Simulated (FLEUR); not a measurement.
## Pr2SeO2: parallel and opposed starts

Does Pr2SeO2 prefer parallel or opposed moments?

Method: PBE with U = 4.8 eV on Pr f; all-electron FLAPW, Dirac cores, scalar-relativistic bands, in FLEUR MaX-R8.1.

### 1. Starting point

Symmetry: P-3m1, No. 164, trigonal system. The conventional cell has a = 4.009 Å, b = 4.009 Å, c = 7.031 Å, α = 90.00°, β = 90.00°, γ = 120.00°. Nearest to Pr lie 4 O at 2.32 to 2.40 Å and 3 Se at 3.08 Å. Nearest to Se lie 6 Pr at 3.08 Å. Nearest to O lie 4 Pr at 2.32 to 2.40 Å. Farther neighbours and most contacts between anions are not listed.

Structure file:

```xyz
5
Lattice="4.0090 0.0000 0.0000 -2.0045 3.4719 0.0000 0.0000 0.0000 7.0310" Properties=species:S:1:pos:R:3 pbc="T T T"
Pr    0.0000    2.3146    2.0390
Pr    2.0045    1.1573    4.9920
Se    0.0000    0.0000    0.0000
O     0.0000    2.3146    4.3592
O     2.0045    1.1573    2.6718
```

The settings of this session are cheaper than careful work needs (see the inputs), so it shows what such settings give, not the properties of the crystal.

### 2. Order 1, typed as ferro ++

The parallel start comes first: it shows whether parallel moments hold. The U counters the self-interaction that shrinks the moments of a localised shell.

The file n_mmp_mat seeds the f occupations with whole cubic orbitals by Hund's first rule, so that the U acts from the first pass. inpgen writes inp.xml from crystal.txt; cutoffs, mixing, functional, smearing and local orbitals are then set in the file. The k list default-1 (kpts.xml, not shown) is a Γ-centred 6×6×6 mesh; where the ranks do not divide the number of points, some are split in two of half the weight.

Input file inp.xml:

```
<?xml version="1.0" encoding="UTF-8" standalone="no"?>
<fleurInput fleurInputVersion="0.39">
   <comment>
      Pr2SeO2
   </comment>
   <calculationSetup>
      <cutoffs Kmax="3.9" Gmax="11.7" GmaxXC="11.7" numbands="0"/>
      <scfLoop itmax="130" minDistance="0.0001" maxIterBroyd="15" imix="Anderson" alpha="0.05" precondParam="0.0" spinf="2.0" sdNocoIR="T"/>
      <coreElectrons ctail="T" frcor="F" kcrel="0" coretail_lmax="0"/>
      <xcFunctional name="pbe" relativisticCorrections="F"/>
      <magnetism jspins="2"/>
      <soc l_soc="F" theta="0.0" phi="0.0" spav="F"/>
      <expertModes spex="0" secvar="F"/>
      <geometryOptimization l_f="F" forcealpha="1.0" forcemix="BFGS" epsdisp="0.00001" epsforce="0.00001"/>
      <ldaU l_linMix="F" mixParam="0.05" spinf="1.0"/>
   </calculationSetup>
   <cell>
      <bzIntegration valenceElectrons="54.0" mode="hist" fermiSmearingEnergy="0.01469973">
         <kPointListSelection listName="default-1"/>
         <xi:include xmlns:xi="http://www.w3.org/2001/XInclude" href="kpts.xml"> </xi:include>
      </bzIntegration>
      <xi:include xmlns:xi="http://www.w3.org/2001/XInclude" href="sym.xml"> </xi:include>
      <bulkLattice scale="1.0">
         <bravaisMatrix>
            <row-1>    7.5759120335591943     0.0000000000000000     0.0000000000000000</row-1>
            <row-2>   -3.7879560167607003     6.5609322779001236     0.0000000000000000</row-2>
            <row-3>    0.0000000000000000     0.0000000000000000    13.2866643820625985</row-3>
         </bravaisMatrix>
      </bulkLattice>
   </cell>
   <atomSpecies>
      <species name="Praseodymi2.001" element="Pr" atomicNumber="59">
         <mtSphere radius="2.73" gridPoints="903" logIncrement="0.015"/>
         <atomicCutoffs lmax="12" lnonsphr="8"/>
         <electronConfig flipSpins="F">
            <coreConfig>(1s1/2) (2s1/2) (2p1/2) (2p3/2) (3s1/2) (3p1/2) (3p3/2) (4s1/2) (3d3/2) (3d5/2) (4p1/2) (4p3/2) (4d3/2) (4d5/2)</coreConfig>
            <valenceConfig>(5s1/2) (5p1/2) (5p3/2) (6s1/2) (4f5/2) (4f7/2)</valenceConfig>
            <stateOccupation state="(4f5/2)" spinUp="0.7862142857143" spinDown="0.4995"/>
            <stateOccupation state="(4f7/2)" spinUp="1.7142857142857" spinDown="0.0"/>
         </electronConfig>
         <energyParameters s="6" p="6" d="5" f="4"/>
         <ldaU l="3" U="4.8" J="0.0" l_amf="F"/>
         <lo type="SCLO" l="0" n="5" eDeriv="0"/>
         <lo type="SCLO" l="1" n="5" eDeriv="0"/>
      </species>
      <species name="Selenium (Se)" element="Se" atomicNumber="34">
         <mtSphere radius="2.8" gridPoints="925" logIncrement="0.014"/>
         <atomicCutoffs lmax="12" lnonsphr="8"/>
         <electronConfig flipSpins="F">
            <coreConfig>(1s1/2) (2s1/2) (2p1/2) (2p3/2) (3s1/2) (3p1/2) (3p3/2)</coreConfig>
            <valenceConfig>(4s1/2) (3d3/2) (3d5/2) (4p1/2) (4p3/2)</valenceConfig>
            <stateOccupation state="(4p1/2)" spinUp="0.666667" spinDown="0.666667"/>
            <stateOccupation state="(4p3/2)" spinUp="1.333333" spinDown="1.333333"/>
         </electronConfig>
         <energyParameters s="4" p="4" d="3" f="4"/>
      </species>
      <species name="Oxygen (O)" element="O" atomicNumber="8">
         <mtSphere radius="1.54" gridPoints="509" logIncrement="0.021"/>
         <atomicCutoffs lmax="12" lnonsphr="8"/>
         <electronConfig flipSpins="F">
            <coreConfig>(1s1/2)</coreConfig>
            <valenceConfig>(2s1/2) (2p1/2) (2p3/2)</valenceConfig>
            <stateOccupation state="(2p1/2)" spinUp="0.666667" spinDown="0.666667"/>
            <stateOccupation state="(2p3/2)" spinUp="1.333333" spinDown="1.333333"/>
         </electronConfig>
         <energyParameters s="2" p="2" d="3" f="4"/>
      </species>
   </atomSpecies>
   <atomGroups>
      <atomGroup species="Praseodymi2.001">
         <relPos label="                   1">1.000/3.000 -1.000/3.000 .2900000000</relPos>
         <relPos label="                   2">-1.000/3.000 1.000/3.000 -.2900000000</relPos>
         <force calculate="T" relaxXYZ="TTT"/>
      </atomGroup>
      <atomGroup species="Selenium (Se)">
         <relPos label="                   3">.0000000000 .0000000000 .0000000000</relPos>
         <force calculate="T" relaxXYZ="TTT"/>
      </atomGroup>
      <atomGroup species="Oxygen (O)">
         <relPos label="                   4">1.000/3.000 -1.000/3.000 -.3800000000</relPos>
         <relPos label="                   5">-1.000/3.000 1.000/3.000 .3800000000</relPos>
         <force calculate="T" relaxXYZ="TTT"/>
      </atomGroup>
   </atomGroups>
   <output dos="F" band="F" slice="F">
      <bandDOS minEnergy="-.5*Htr" maxEnergy="0.5*Htr" sigma="0.015" storeEVData="T"/>
      <plotting iplot="0" polar="F">
         <plot TwoD="T" vec1="  1.0  0.0  0.0" vec2="  0.0  1.0  0.0" vec3="  0.0  0.0  1.0" zero="  0.0  0.0  0.0" file="plot"/>
      </plotting>
      <moessbauerParams electricFieldGradient="F" isomerShift="F" coreHyperfine="F" valenceHyperfine="F"/>
   </output>
</fleurInput>
```

Input file crystal.txt:

```
Pr2SeO2
&input film=F cartesian=F /
4.00900000002  0.00000000000  0.00000000000
-2.00450000000  3.47189584379  0.00000000000
0.00000000000  0.00000000000  7.03100000000
1.8897261246
1.0 1.0 1.0

5
59 0.33333333333  0.66666666667  0.29000000000 : 2.001
59 0.66666666667  0.33333333333  0.71000000000 : 2.001
34 0.00000000000  0.00000000000  0.00000000000
8 0.33333333333  0.66666666667  0.62000000000
8 0.66666666667  0.33333333333  0.38000000000

&kpt div1=6 div2=6 div3=6 gamma=T /
```

Command:

```
$ OMP_NUM_THREADS=1 inpgen -f crystal.txt > inpgen.log  # inp.xml is then edited as shown
$ OMP_NUM_THREADS=1 mpirun -n 4 fleur_MPI > fleur.log
```

The log of the run:

```text
Welcome to FLEUR        (www.flapw.de)
      MaX-Release 8.1          (www.max-centre.eu)

 ========== k-point set info ==========
 Selected k-point list: default-1
 k-point list type: mesh
 0 x 0 x 0
 Number of k points: 36

 ------------Calculation Setup---------------------------
 Number of MPI-tasks      :            4
 Number of PE/node        :            4
 Number of OMP-threads    :            1
 k-points in parallel     :            4
 pe's per k-point         :            1
 No of k-point loops      :            9
 Eigenvalue solver        :       lapack
 Number of basis functions:          713
 Approximate size of matrices (H+S) per k-point:         0.008 GB
 --------------------------------------------------------
 Iteration:     1   Distance:      37.95371969 me/bohr^3
 Iteration:     2   Distance:      30.72345692 me/bohr^3
 Iteration:     3   Distance:      24.13282658 me/bohr^3
 Iteration:     4   Distance:      17.87435152 me/bohr^3
 Iteration:     5   Distance:       8.77420006 me/bohr^3
 Iteration:     6   Distance:       2.67508979 me/bohr^3
 Iteration:     7   Distance:       1.85609831 me/bohr^3
 Iteration:     8   Distance:       0.83379607 me/bohr^3
 Iteration:     9   Distance:       0.54708396 me/bohr^3
 Iteration:    10   Distance:       0.46621933 me/bohr^3
[... 20 iterations left out ...]
 Iteration:    31   Distance:       0.00135536 me/bohr^3
 Iteration:    32   Distance:       0.00135964 me/bohr^3
 Iteration:    33   Distance:       0.00126114 me/bohr^3
 Iteration:    34   Distance:       0.00134261 me/bohr^3
 Iteration:    35   Distance:       0.00195491 me/bohr^3
 Iteration:    36   Distance:       0.00152820 me/bohr^3
 Iteration:    37   Distance:       0.00137009 me/bohr^3
 Iteration:    38   Distance:       0.00045382 me/bohr^3
 Iteration:    39   Distance:       0.00010672 me/bohr^3
 Iteration:    40   Distance:       0.00008905 me/bohr^3

 ********************************************************************
 Run finished successfully
 Stop message:
   all done
 ********************************************************************

--- out.xml (last complete iteration) ---
<iteration numberForCurrentRun="   40" overallNumber="   40">
         [... left out ...]
         <bandgap value="2.0336274281" units="eV"/>
         <sumValenceSingleParticleEnergies value="-17.4719788584" units="Htr"/>
         <FermiEnergy value="0.3536910821" units="Htr"/>
         <valenceDensity>
            <mtCharges spin="1">
               <mtCharge atomType="1" total="6.3402058" s="1.0316422" p="2.8898360" d="0.3410345" f="2.0630248"/>
               <mtCharge atomType="2" total="7.8277577" s="0.8960494" p="1.9136269" d="5.0076234" f="0.0073816"/>
               <mtCharge atomType="3" total="2.4767079" s="0.7688163" p="1.7045287" d="0.0028788" f="0.0004134"/>
            </mtCharges>
            <mtCharges spin="2">
               <mtCharge atomType="1" total="4.3334346" s="1.0292584" p="2.8798157" d="0.3200067" f="0.0894822"/>
               <mtCharge atomType="2" total="7.8561204" s="0.8968713" p="1.9441512" d="5.0065567" f="0.0061454"/>
               <mtCharge atomType="3" total="2.4992710" s="0.7702728" p="1.7259822" d="0.0025893" f="0.0003678"/>
            </mtCharges>
            <spinDependentCharge spin="1" total="29.0053793" interstitial="3.5437943" mtSpheres="25.4615850"/>
            <spinDependentCharge spin="2" total="24.9946207" interstitial="3.4730892" mtSpheres="21.5215315"/>
            <totalCharge value="54.0000000000"/>
         </valenceDensity>
         [... left out ...]
         <allElectronCharges>
            <spinDependentCharge spin="1" total="86.0053793" interstitial="3.5439194" mtSpheres="82.4614600"/>
            <spinDependentCharge spin="2" total="81.9946206" interstitial="3.4732208" mtSpheres="78.5213998"/>
            <totalCharge value="167.9999999704"/>
         </allElectronCharges>
         <magneticMomentsInMTSpheres units="muBohr">
            <globalMagMoment atomType="1" vec="0.00000   0.00000   2.00677"/>
            <localMagMoment atomType="1" vec="0.00000   0.00000   2.00677"/>
            <globalMagMoment atomType="2" vec="0.00000   0.00000  -0.02836"/>
            <localMagMoment atomType="2" vec="0.00000   0.00000  -0.02836"/>
            <globalMagMoment atomType="3" vec="0.00000   0.00000  -0.02256"/>
            <localMagMoment atomType="3" vec="0.00000   0.00000  -0.02256"/>
         </magneticMomentsInMTSpheres>
         <moessbauerParams unitsHFF="kG" unitsIS="e/bohr^3" unitsEFG="Htr/bohr^2">
         </moessbauerParams>
         <totalEnergy value="   -21066.6080136433" units="Htr">
            <sumOfEigenvalues value="   -12874.8420442896">
               <coreElectrons value="-12857.3700654311"/>
               <valenceElectrons value="-17.4719788584"/>
            </sumOfEigenvalues>
            <densityCoulombPotentialIntegral value="-34694.8484636186"/>
            <densityEffectivePotentialIntegral value="-35397.7419619825"/>
            <chargeDenXCDenIntegral value="-538.6720140433"/>
            <FockExchangeEnergyValence value="0.0000000000"/>
            <FockExchangeEnergyCore value="0.0000000000"/>
            <atomTypeDependentContributions atomType="1">
               <electronNucleiInteractionDifferentMTs value="22511.2746372573"/>
               <MadelungTerm value="-65.8353374491"/>
            </atomTypeDependentContributions>
            <atomTypeDependentContributions atomType="2">
               <electronNucleiInteractionDifferentMTs value="2934.8512045841"/>
               <MadelungTerm value="-8.6755730098"/>
            </atomTypeDependentContributions>
            <atomTypeDependentContributions atomType="3">
               <electronNucleiInteractionDifferentMTs value="175.3118961640"/>
               <MadelungTerm value="-7.8031539149"/>
            </atomTypeDependentContributions>
            <dftUCorrection value="-0.3401168958"/>
            <tkbTimesEntropy value="0.0094480891"/>
            <freeEnergy value="-21066.6174617324"/>
            <extrapolationTo0K value="-21066.6127376879"/>
         </totalEnergy>
         <ldaUDensityMatrix>
            <densityMatrixFor spin="1" atomType="1" uIndex="1" l="3" U="4.80000000" J="0.00000000">
               (+0.01889,+0.00000) (+0.00000,+0.00000) (+0.00000,+0.00000) (+0.00000,+0.00623) (+0.00000,+0.00000) (+0.00000,+0.00000) (+0.00610,+0.00000)
               (+0.00000,+0.00000) (+0.98044,+0.00000) (+0.00000,+0.00000) (+0.00000,+0.00000) (+0.00000,+0.02067) (+0.00000,+0.00000) (+0.00000,+0.00000)
               (+0.00000,+0.00000) (+0.00000,+0.00000) (+0.01600,+0.00000) (+0.00000,+0.00000) (+0.00000,+0.00000) (+0.00000,-0.02067) (+0.00000,+0.00000)
               (+0.00000,-0.00623) (+0.00000,+0.00000) (+0.00000,+0.00000) (+0.03237,+0.00000) (+0.00000,+0.00000) (+0.00000,+0.00000) (+0.00000,-0.00623)
               (+0.00000,+0.00000) (+0.00000,-0.02067) (+0.00000,+0.00000) (+0.00000,+0.00000) (+0.01600,+0.00000) (+0.00000,+0.00000) (+0.00000,+0.00000)
               (+0.00000,+0.00000) (+0.00000,+0.00000) (+0.00000,+0.02067) (+0.00000,+0.00000) (+0.00000,+0.00000) (+0.98044,+0.00000) (+0.00000,+0.00000)
               (+0.00610,+0.00000) (+0.00000,+0.00000) (+0.00000,+0.00000) (+0.00000,+0.00623) (+0.00000,+0.00000) (+0.00000,+0.00000) (+0.01889,+0.00000)
            </densityMatrixFor>
            <densityMatrixFor spin="2" atomType="1" uIndex="1" l="3" U="4.80000000" J="0.00000000">
               (+0.01316,+0.00000) (+0.00000,+0.00000) (+0.00000,+0.00000) (+0.00000,+0.00551) (+0.00000,+0.00000) (+0.00000,+0.00000) (+0.00455,+0.00000)
               (+0.00000,+0.00000) (+0.00908,+0.00000) (+0.00000,+0.00000) (+0.00000,+0.00000) (+0.00000,+0.00087) (+0.00000,+0.00000) (+0.00000,+0.00000)
               (+0.00000,+0.00000) (+0.00000,+0.00000) (+0.01187,+0.00000) (+0.00000,+0.00000) (+0.00000,+0.00000) (+0.00000,-0.00087) (+0.00000,+0.00000)
               (+0.00000,-0.00551) (+0.00000,+0.00000) (+0.00000,+0.00000) (+0.02127,+0.00000) (+0.00000,+0.00000) (+0.00000,+0.00000) (+0.00000,-0.00551)
               (+0.00000,+0.00000) (+0.00000,-0.00087) (+0.00000,+0.00000) (+0.00000,+0.00000) (+0.01187,+0.00000) (+0.00000,+0.00000) (+0.00000,+0.00000)
               (+0.00000,+0.00000) (+0.00000,+0.00000) (+0.00000,+0.00087) (+0.00000,+0.00000) (+0.00000,+0.00000) (+0.00908,+0.00000) (+0.00000,+0.00000)
               (+0.00455,+0.00000) (+0.00000,+0.00000) (+0.00000,+0.00000) (+0.00000,+0.00551) (+0.00000,+0.00000) (+0.00000,+0.00000) (+0.01316,+0.00000)
            </densityMatrixFor>
         </ldaUDensityMatrix>
         <ldaUDensityMatrixConvergence>
            <distance spin="1" distance="0.000003"/>
            <distance spin="2" distance="0.000000"/>
         </ldaUDensityMatrixConvergence>
         <densityConvergence units="me/bohr^3">
            <chargeDensity spin="1" distance="0.0000702000"/>
            <chargeDensity spin="2" distance="0.0000500373"/>
            <overallChargeDensity distance="0.0000890540"/>
            <spinDensity distance="0.0000832643"/>
         </densityConvergence>
      </iteration>
```

Elapsed: 3.2 min, on 4 MPI ranks of Arm Neoverse V2, shared host; peak memory 0.43 GiB; 13 min of CPU time.

Spin moment in the muffin-tin sphere by atom:

```
atom  spin moment in the muffin-tin sphere (μB)
 Pr1                                       2.01
 Pr2                                       2.01
 Se3                                      -0.03
  O4                                      -0.02
  O5                                      -0.02
```

Read from the output:

```
free energy                                                       : -573251.8646 eV
program's band gap on this mesh (in a metal only a level spacing) : 2.034 eV
magnetization                                                     : 4.011 μB
final state                                                       : ferromagnetic
```

After 40 cycles the largest moment stands at 2.01 μB.

(Continued in part 2 of 3.)

[Logs and program files are shortened in this print: banners, set-up blocks, solver, clock and traceback lines can be left out without a mark of their own.]

[Logs are printed without paths, hosts, clocks, repeated set-up lines and the standing remarks that a program may print on its own settings, such as how far it seeks lower states.]

[Hosts, paths, dates, database ids (printed as entryN), source tags and the programs' standing remarks are cut or masked in the printed files.]

[Where a cell is said to come from a database of computed structures, the database is the Materials Project.]
